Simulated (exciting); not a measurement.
# Spin-orbit splitting of the Pd 3d photoemission lines, scaled from Ag and Cd

## Problem

The Pd 3d core level appears in X-ray photoemission as two lines, from holes with $j=5/2$ and $j=3/2$. Anyone fitting the spectrum of a palladium catalyst, contact or hydrogen-storage film needs their separation and area ratio. Otherwise a second chemical state of Pd can be mistaken for the partner line of the first.

The separation is to be estimated from a hydrogen-like formula with a screened nuclear charge. The screening is fixed on the 3d doublets of the next two elements, Ag and Cd, which are differences of Dirac core levels in density-functional calculations on TaAgO₃ and CdS. The starting structures came from the Materials Project and the Crystallography Open Database.

| quantity | symbol | value | unit | origin |
| --- | --- | --- | --- | --- |
| principal quantum number | $n$ | 3 | – | label of the shell |
| orbital quantum number | $l$ | 2 | – | label of the shell |
| atomic number of Pd | $Z$ | 46 | – | periodic table |
| atomic number of Ag | $Z_a$ | 47 | – | periodic table |
| 3d spin-orbit splitting of Ag from the Dirac core levels of an all-electron ground-state calculation on TaAgO₃ | $\Delta_a$ | 6.23 | eV | computed [1] |
| atomic number of Cd | $Z_b$ | 48 | – | periodic table |
| 3d spin-orbit splitting of Cd from the Dirac core levels of an all-electron ground-state calculation on CdS | $\Delta_b$ | 6.99 | eV | computed [2] |

[1] Computed: exciting, all-electron LAPW+lo DFT, LDA, ZORA valence, Dirac core, self-consistent field.

[2] Computed: exciting, all-electron LAPW+lo DFT, PBE, ZORA valence, Dirac core, self-consistent field.

Constants: $hc$ = 1239.8 eV nm; $e^2/4\pi\varepsilon_0$ = 14.4 eV Å; $\mathrm{Ry}$ = 13.606 eV.

1. Show how spin-orbit coupling splits a level of given $l$, and that the weighted centre of gravity stays fixed.
2. Derive the splitting of a 3d level in the Coulomb field of a charge $Z^*=Z-\sigma$.
3. Find $\sigma$ from Ag and from Cd, and estimate the splitting for Pd with one and with both reference elements.
4. Place the two lines about their centre of gravity and give the ratio of their areas.

## Two levels from one

For an electron with potential energy $V(r)$, the leading spin-orbit term of the Dirac equation is

$$H_{so}=\frac{\hbar^2}{2m^2c^2}\,\frac1r\frac{dV}{dr}\;\mathbf l\cdot\mathbf s ,$$

with $\mathbf l$ and $\mathbf s$ in units of $\hbar$. To first order, the radial factor is replaced by its mean over the unperturbed orbital, so that $H_{so}=\xi\,\mathbf l\cdot\mathbf s$ with

$$\xi=\frac{\hbar^2}{2m^2c^2}\left\langle\frac1r\frac{dV}{dr}\right\rangle .$$

Squaring $\mathbf j=\mathbf l+\mathbf s$ gives

$$\mathbf l\cdot\mathbf s=\tfrac12\left[j(j+1)-l(l+1)-\tfrac34\right],$$

which is $l/2$ for $j=l+\tfrac12$ and $-(l+1)/2$ for $j=l-\tfrac12$. The splitting is therefore

$$\Delta=\xi\left(l+\tfrac12\right).$$

The levels hold $2j+1$ states, that is $2l+2$ and $2l$. The weighted sum of the shifts is

$$\xi\left[(2l+2)\frac l2-2l\,\frac{l+1}2\right]=0 ,$$

so the centre of gravity does not move.

## The radial average

The real potential is now replaced by that of a single charge $Z^*$, and the orbital by the hydrogen-like one for the same charge. Then

$$\frac1r\frac{dV}{dr}=\frac{Z^*e^2}{4\pi\varepsilon_0}\,\frac1{r^3}.$$

The 3d orbital has no radial node. For such orbitals $l=n-1$ and $R\propto r^{n-1}e^{-\beta r/2}$, with $\beta=2Z^*/(na_B)$. Hence

$$\langle r^{-3}\rangle=\frac{\int_0^\infty r^{2n-3}e^{-\beta r}dr}{\int_0^\infty r^{2n}e^{-\beta r}dr}
=\frac{(2n-3)!}{(2n)!}\,\beta^3=\frac{\beta^3}{2n(2n-1)(2n-2)} .$$

Inserting $\beta$ and $n=l+1$ in the last three factors gives

$$\langle r^{-3}\rangle=\frac{Z^{*3}}{a_B^3\,n^3\,l(l+\frac12)(l+1)} .$$

With $\hbar/(mc)=\alpha a_B$ and $e^2/(4\pi\varepsilon_0a_B)=2\,\mathrm{Ry}$, the spin-orbit constant becomes

$$\xi=\frac{\alpha^2\,\mathrm{Ry}\,Z^{*4}}{n^3\,l(l+\frac12)(l+1)},$$

and the splitting is

$$\Delta=K(Z-\sigma)^4,\qquad K=\frac{\alpha^2\,\mathrm{Ry}}{n^3\,l(l+1)} .$$

At constant $\sigma$, $\Delta^{1/4}$ is linear in $Z$.

## Screening from the neighbours

With $hc=1239.8\times10$ eV Å, the fine-structure constant is

$$\alpha=\frac{e^2}{4\pi\varepsilon_0}\,\frac{2\pi}{hc}=\frac{14.4\times2\pi}{1239.8\times10}=0.007298 ,$$

and the prefactor is

$$K=\frac{0.007298^2\times13.606\ \text{eV}}{3^3\times2\times3}=4.473\times10^{-6}\ \text{eV}.$$

Solving $\Delta=K(Z-\sigma)^4$ for $\sigma$ gives, for Ag and Cd,

$$\sigma_a=47-\left(\frac{6.23}{4.473\times10^{-6}}\right)^{1/4}=12.65,$$

$$\sigma_b=48-\left(\frac{6.99}{4.473\times10^{-6}}\right)^{1/4}=12.64 .$$

The two differ by one unit in the last printed place, so no drift with $Z$ is resolved.

## The splitting for Pd

With the constant of Ag, the nearer element,

$$\Delta^{(1)}=4.473\times10^{-6}\times(46-12.65)^4=5.53\ \text{eV}.$$

A straight line through both constants, extended to Pd, gives

$$\sigma(46)=12.65+(12.64-12.65)\,\frac{46-47}{48-47}=12.66,$$

$$\Delta^{(2)}=4.473\times10^{-6}\times(46-12.66)^4=5.53\ \text{eV}.$$

Pd lies outside the pair, so this is an extrapolation, but only by one element and with an almost constant $\sigma$.

## Positions and areas

The spin-orbit constant is

$$\xi=\frac{5.53}{2+0.5}=2.21\ \text{eV}.$$

An upward shift of the electron level is a lower binding energy of the line. Measured from the centre of gravity, the binding energies are

$$\delta_+=-2.21\times\frac22=-2.21\ \text{eV}\quad(j=5/2),$$

$$\delta_-=+2.21\times\frac32=3.31\ \text{eV}\quad(j=3/2).$$

The last product falls halfway between 3.31 and 3.32. Because of this rounding, the two printed distances add to slightly less than the splitting.

If each 3d electron is equally likely to be ejected, the areas follow the numbers of states:

$$\frac{I_+}{I_-}=\frac{l+1}{l}=\frac32=1.50 .$$

The stronger line is $j=5/2$, at lower binding energy.

## Against measured spectra

| quantity | model | reference value | unit | model less reference |
| --- | --- | --- | --- | --- |
| splitting, two-element screening, against measurement (Pd 3d core-level doublet separation) | 5.53 | 5.28 (a) | eV | +0.25 (+4.7 %) |
| splitting, two-element screening, against measurement (Pd 3d5/2 - 3d3/2 core-level splitting) | 5.53 | 5.3 (b) | eV | +0.23 (+4.3 %) |
| splitting, one-element screening, against the same measurement | 5.53 | 5.28 (a) | eV | +0.25 (+4.7 %) |

(a) Measured: "Weak Antilocalization and topological edge states in PdSn$_4$" (2023, arXiv:2303.14912); XPS, Al K-alpha; self-flux grown crystal; Core-level doublet separation, not a valence band splitting; difference of two fitted peaks.

(b) Measured: "Low-Pressure Deuterium Storage on Palladium-Coated Titanium Nanofilms: A Versatile Model System for Tritium-Based Betavoltaic Battery Applications" (2023, PubMed Central 10472331); XPS; 10 nm Pd overlayer on 500 nm Ti film, pristine; 10 nm Pd overlayer on Ti; core-level 3d splitting, not a valence-band splitting.

The references come from a PdSn₄ crystal and a thin Pd film on Ti. They agree with each other within the rounding of the second, as expected for a core doublet that depends little on the compound. The estimate is too large by about a quarter of an electronvolt, well outside that scatter.

The extrapolation of $\sigma$ is unlikely to be the cause. A change $\delta\sigma$ alters $\Delta$ by the fraction $-4\,\delta\sigma/Z^*$, so removing the miss would take a rise in $\sigma$ of roughly 0.4, far more than the difference between Ag and Cd.

The inputs are the likelier source. With $\sigma$ linear in $Z$, the second estimate amounts to

$$\Delta_{\rm Pd}^{1/4}=2\Delta_a^{1/4}-\Delta_b^{1/4},$$

from which $K$ has dropped out. If both input doublets are too wide by the same factor, the result for Pd is too wide by exactly that factor. An excess of between 4 and 5 % in both would account for the whole miss. Comparing the two computed doublets with measured ones for Ag and Cd would test this.

Why the computed doublets might be too wide is a conjecture here. Dirac levels in the mean potential of such a calculation omit the magnetic interaction between electrons, which reduces the splitting. Contraction of the orbitals around the core hole, also absent from ground-state levels, should act the other way.

The formula would be less safe over a longer range of $Z$, where $\sigma$ need not stay constant. It also fails where the core hole couples strongly to an open valence shell, because exchange then adds structure that no single $\xi$ describes.

## Use in a peak fit

The estimate is good enough to choose the scan window, to find the weaker partner of a Pd $3d_{5/2}$ line and to start a fit. These uses can bear an error of roughly half an electronvolt.

It should not be imposed as a fixed separation. That use can bear only about 0.05 eV, since a larger error distorts the fitted widths or calls up a false second component. The constraint should be a separation measured on a Pd reference sample; the area ratio of 1.50 can serve as the starting constraint after background subtraction.

Wall times in the study that this comes from, which may hold more runs than are used here (exciting, SCF), on shared hosts:

| level | formula | atoms | k-mesh | hardware | wall time |
| --- | --- | --- | --- | --- | --- |
| LDA, LAPW | TaAgO3 | 10 | 3×3×3 | 4 MPI ranks of Arm Neoverse V1 | 2.5 min |
| PBE, LAPW | CdS | 2 | 4×4×4 | 4 MPI ranks of Arm Neoverse V2 | 46 s |
